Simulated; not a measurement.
# MgO (Fm-3m): V_Mg, q = −1, part 3 of 3

One charge state (−1) of a vacancy in MgO (Fm-3m), run in a cell of 54 host atoms with 1 Mg taken out.

Plane-wave PAW DFT, r2SCAN; relaxation and single points of a defect supercell at fixed charge in a uniform background.

So far: The starting structure; Relaxing the atoms, r2SCAN; Single point.

**4. One more run at this charge**

Level of this step: plane-wave PAW DFT, r2SCAN; relaxation of a defect supercell at fixed charge, one choice changed; PAW set soft_1.

The first relaxation is repeated from another random start, with a change in its input.

File qm1_M1.try0/input.yaml:

```yaml
crystal:
  lattice:
    - [0.0, 2.10374764, 2.10374764]
    - [2.10374764, 0.0, 2.10374764]
    - [2.10374764, 2.10374764, 0.0]
  atoms:
    - { symbol: Mg, position: [0.0, 0.0, 0.0] }
    - { symbol: O, position: [0.5, 0.5, 0.5] }
  supercell: [3, 3, 3]
  defects: [{ vacancy: 50 }]
total_charge: -1
basis:
  ecutwfc: 500
  xc_grid: 2
hamiltonian:
  xc: r2scan
  pseudopotentials: { kind: paw, paw: { folder: soft_1 } }
kpoints:
  mp_grid: { grid: [1, 1, 1], shift: [0.25, 0.25, 0.25] }
magnetization:
  spin_polarized: true
  initial_magnetization: 1
  spin_locking: { lock_magnetization: hard }
scf:
  occupations: { method: fixed }
  max_iter: 80
output:
  forces: true
  charged_corrections:
    epsilon: 3.24
    static_epsilon: 10.37
    defect_position: [0.666667, 0.666667, 0.333333]
relax:
  f_tol: 0.02
  max_steps: 40
  random_displacement: { amplitude: 0.15, seed: 5208 }
```

Command:

```sh
$ dft run input.yaml --threads 4 --pin off --max-ram 15073MiB --backend cpu --events-out ev --progress --plain --runs-dir out
```

Numbers of over 12 decimals in the logs are rounded to 6 here.

Log:

```text
[...]
Crystal: 53 atoms, lattice volume = 502.776 Å³
Basis set: ecut = 500 eV, 12675 PW (Γ), exchange–correlation on 144×144×144 points (8 copies of the dense FFT grid, shifted against one another)
Bands: 265, of which v1, the nominal top of the filled ones, is band 212 counted from 1 (211 counted from 0)
Symmetry: 1 space group operations
k-points: 1
[...]
Starting moments: Σ|m| = 1 μB on 53 of 53 sites
[...]
SCF iter   1: F=—  HF=-65493.819356 eV  |F-HF|=—  |Δ(HF+E_count)|=         —  Δρ=4.33e-2 (↑3.61e-2 ↓4.33e-2)  dr2=1.85e1  dr2_τ=5.39e-1  dr2_m=4.33e-1  M=1.000 μB ∫|m|=1.072 μB  β_m=1.20  ethr=3.10e-3  ⟨swp⟩=5.0  Hψ=1542  notcnv=0  defer=100
[...]
SCF iter  16: F=-65503.892115 eV  HF=-65503.892114 eV  |F-HF|=1.40e-6  |Δ(HF+E_count)|=   1.36e-6  Δρ=1.02e-5 (↑9.89e-6 ↓1.02e-5)  dr2=1.22e-6  dr2_τ=2.24e-8  dr2_m=3.24e-8  M=1.000 μB ∫|m|=1.153 μB  ethr=8.73e-10  ⟨swp⟩=3.0  Hψ=1047  notcnv=0
SCF 1 converged in 16 iterations: F = -65503.892115 eV  dr2 = 1.22e-6
[...]
relax step   1: F+E_penalty+E_count = -65503.89211532 eV  Δ(F+E_penalty+E_count) = +0.000e0 eV  max|allowed force component| = 2.704e0 eV/Å  Δτ_max = 0.0000 Å  (16 SCF iters, dr2 threshold 1.00e-5 eV, accepted)
[...]
relax step   2: F+E_penalty+E_count = -65508.56793702 eV  Δ(F+E_penalty+E_count) = -4.676e0 eV  max|allowed force component| = 1.569e0 eV/Å  Δτ_max = 0.1952 Å  (15 SCF iters, dr2 threshold 1.00e-4 eV, accepted)
[...]
relax step   5: F+E_penalty+E_count = -65510.75938915 eV  Δ(F+E_penalty+E_count) = -1.439e-2 eV  max|allowed force component| = 1.417e-1 eV/Å  Δτ_max = 0.0166 Å  (15 SCF iters, dr2 threshold 5.95e-6 eV, accepted)
[...]
relax step   8: F+E_penalty+E_count = -65510.76440567 eV  Δ(F+E_penalty+E_count) = -1.548e-8 eV  max|allowed force component| = 5.213e-3 eV/Å  Δτ_max = 0.0000 Å  (6 SCF iters, accepted)
NSCF: frozen V_eff on 1 k-points
[...]
SCF 9 converged in 3 iterations: F = -65510.764406 eV  dr2 = 2.19e-9
[...]
SCF converged after 3 iterations
[...]
Magnetization: 1.0000 μB (212.0000 up, 211.0000 down)
Absolute magnetization: 1.1675 μB (∫|ρ↑−ρ↓|, with the PAW one-centre terms)
[...]
Per-site moments (μB) at R_I (Å): [(0.000393254, 0.824485), (0.021886, 0.865846), (-0.000194824, 0.865984), [... 50 left out ...]
Free energy (F): -65510.764406 eV
[...]
Internal energy: -65510.764406 eV  (E = F + TS)
E sigma→0 (E₀):  -65510.764406 eV
Fermi energy:    7.460191 (↑ 7.387020, ↓ 7.460191) eV
[...]
--- Forces (eV/Å), atoms counted from 1 ---
  atom   1  Mg     0.00070717     0.00071138     0.00549841
  atom   2  O     -0.00135661    -0.00069213     0.00093490
  [... 25 atoms left out ...]
  atom  28  O     -0.00149807    -0.00059188     0.00004567
  [... 3 atoms left out ...]
  atom  32  O      0.00059023    -0.00351611     0.00142762
  [... 1 atom left out ...]
  atom  34  O     -0.00016332    -0.00105575     0.00131159
  atom  35  Mg    -0.00130665     0.00071256    -0.00168514
  [... 3 atoms left out ...]
  atom  39  Mg     0.00188223    -0.00007520     0.00229848
  [... 4 atoms left out ...]
  atom  44  O     -0.00192205    -0.00166235    -0.00080482
  [... 1 atom left out ...]
  atom  46  O      0.00020595     0.00056683     0.00099297
  atom  47  Mg     0.00017947    -0.00321201    -0.00268009
  [... 2 atoms left out ...]
  atom  50  O      0.00048039    -0.00154369    -0.00144596
  [... 1 atom left out ...]
  atom  52  Mg    -0.00003365     0.00064136     0.00006316
  [... 1 atom left out ...]
  max |Σ_I F_I| component: 1.78e-2 eV/Å
--- Charged-cell corrections in eV (Makov–Payne, q = -1.000 e, ε = 10.370) ---
[...]
E_corr1          = +0.252188  (monopole, q²α_M/2εL)
[...]
--- Band table (eV) ---
[...]
--- Relaxed structure (8 steps of the walk, 8 accepted, 0 SCFs on fresh bases) ---
  F+E_penalty+E_count = -65510.76440567 eV   max|allowed force component| = 5.213e-3 eV/Å
  atoms:
    - { symbol: Mg, position: [0.000831, 0.002814, -0.001023] }
    - { symbol: O, position: [0.166475, 0.168593, 0.165935] }
    [... 25 atoms left out ...]
    - { symbol: O, position: [0.490748, 0.492279, 0.508693] }
    [... 3 atoms left out ...]
    - { symbol: O, position: [0.490029, 0.844712, 0.155561] }
    [... 1 atom left out ...]
    - { symbol: O, position: [0.490988, 0.843580, 0.509113] }
    - { symbol: Mg, position: [0.341451, 0.668028, 0.658257] }
    [... 3 atoms left out ...]
    - { symbol: Mg, position: [0.667033, -0.004862, 0.332740] }
    [... 4 atoms left out ...]
    - { symbol: O, position: [0.843142, 0.492232, 0.156257] }
    [... 1 atom left out ...]
    - { symbol: O, position: [0.844128, 0.491048, 0.509790] }
    - { symbol: Mg, position: [0.667792, 0.341874, 0.658604] }
    [... 2 atoms left out ...]
    - { symbol: O, position: [0.843407, 0.843545, 0.156641] }
    [... 1 atom left out ...]
    - { symbol: Mg, position: [0.667638, 0.667322, 0.658626] }
    [... 1 atom left out ...]
```

Elapsed: 5.3 min, on 4 threads of Arm Neoverse V1, shared host; peak memory 2.1 GiB.

The change under test: another random start. Keys that steer the run, such as step limits, occupations and the start, can differ too, as the input shows.

Relaxation path:

| step | energy less that of the first step (eV) | largest force component (eV/Å) |
| --- | --- | --- |
| 1 | 0.0000 | 2.7036 |
| 2 | -4.6758 | 1.5687 |
| 3 | -6.8351 | 0.2738 |
| 4 | -6.8529 | 0.3087 |
| 5 | -6.8673 | 0.1417 |
| 6 | -6.8706 | 0.0880 |
| 7 | -6.8723 | 0.0052 |
| 8 | -6.8723 | 0.0052 |

The atoms that moved most (Å, from the sites as typed, ahead of the random displacement, the mean shift of all atoms taken out):

| atom | dx | dy | dz | length |
| --- | --- | --- | --- | --- |
| O46 | 0.002 | 0.132 | 0.001 | 0.132 |
| O32 | -0.002 | -0.131 | -0.001 | 0.131 |
| O34 | 0.119 | 0.002 | -0.003 | 0.119 |
| O44 | -0.118 | -0.002 | 0.003 | 0.118 |
| O50 | -0.002 | 0.002 | 0.118 | 0.118 |
| O28 | 0.003 | -0.002 | -0.117 | 0.117 |
| Mg35 | -0.048 | 0.000 | 0.050 | 0.069 |
| Mg13 | 0.049 | 0.000 | -0.048 | 0.069 |

With the change (another random start) the relaxation ends 0.000 eV above the first, level with it.

From the caveats of place-levels on the r2SCAN run of this state at a 2×2×2 shifted mesh, each cut to its opening words:

- charge −1 (1 μB): it parts from the run at its places by a charge that spreads by about 3.2 Å along one vector (1.3 Å or more is wide), by its potential at epsilon 3.24, taken [...]
- charge −1 (1 μB): its alignment with the host at atomic sites is doubtful: the cell is too small to show whether the defect's potential has decayed: take a larger one
- charge −1 (1 μB): flagged: stability check not made

The relaxation ends 130 meV an atom lower than the displaced start, with a largest force component of 0.0052 eV/Å.

**5. What came out**

- charge: −1
- total moment: 1.00 μB, locked in the input
- energy gained in the first finished relaxation of this state as set up: 1.74 eV, from the randomly displaced start
- largest displacement from the ideal sites: 0.13 Å
- atoms nearest to the centre: O 2.21, O 2.22, O 2.23, O 2.23, O 2.23, O 2.23 Å
- correction by place-levels, image charge and alignment (r2SCAN): 0.66 eV
- states at the filling edge: filled in part
- largest moment in an atom's sphere: 0.12 μB on O32; 1 other comes within a tenth of that

In words: At charge −1 the cell relaxes by 1.74 eV from its start (a figure that depends in part on that start) in its first finished relaxation; after the last one (r2SCAN) atoms stand up to 0.13 Å from the ideal sites. place-levels (r2SCAN) holds charge −1 at 1 μB, and puts (0/−1) at 0.34 eV and (−1/−2) at 0.80 eV above the valence top, with a gap of 5.68 eV. The energy fell by 1.744 eV from the randomly displaced start; against the sites as typed, O44 ends farthest off, by 0.13 Å, once the mean shift is taken out. Against a neutral run at the same places, place-levels reads the difference in charge as wide (3.23 Å where it is widest against the cell, wide from 1.26 Å); the carrier so read can be that of either run. Under r2SCAN at a 2×2×2 shifted mesh, some levels at the filling edge are filled in part, under a smearing of 0.01 eV. With the change (another random start) the relaxation ends 0.000 eV above the first, level with it. What this leaves open: the images are only 8.9 Å apart; r2SCAN makes the gap too small and tends to spread out bound carriers; force components of up to 0.12 eV/Å remain in a run at the final settings.

[Logs are printed without paths, hosts, clocks, repeated set-up lines and the standing remarks that a program may print on its own settings, such as how far it seeks lower states.]

[Hosts, paths, dates, database ids (printed as entryN), source tags and the programs' standing remarks are cut or masked in the printed files.]

[A defect's name tells the site on which it was built; relaxed atoms can leave that site.]

[For some hosts the program warned that the k-mesh of the response run may be too coarse for force constants and the static dielectric constant; such warnings are not shown here.]
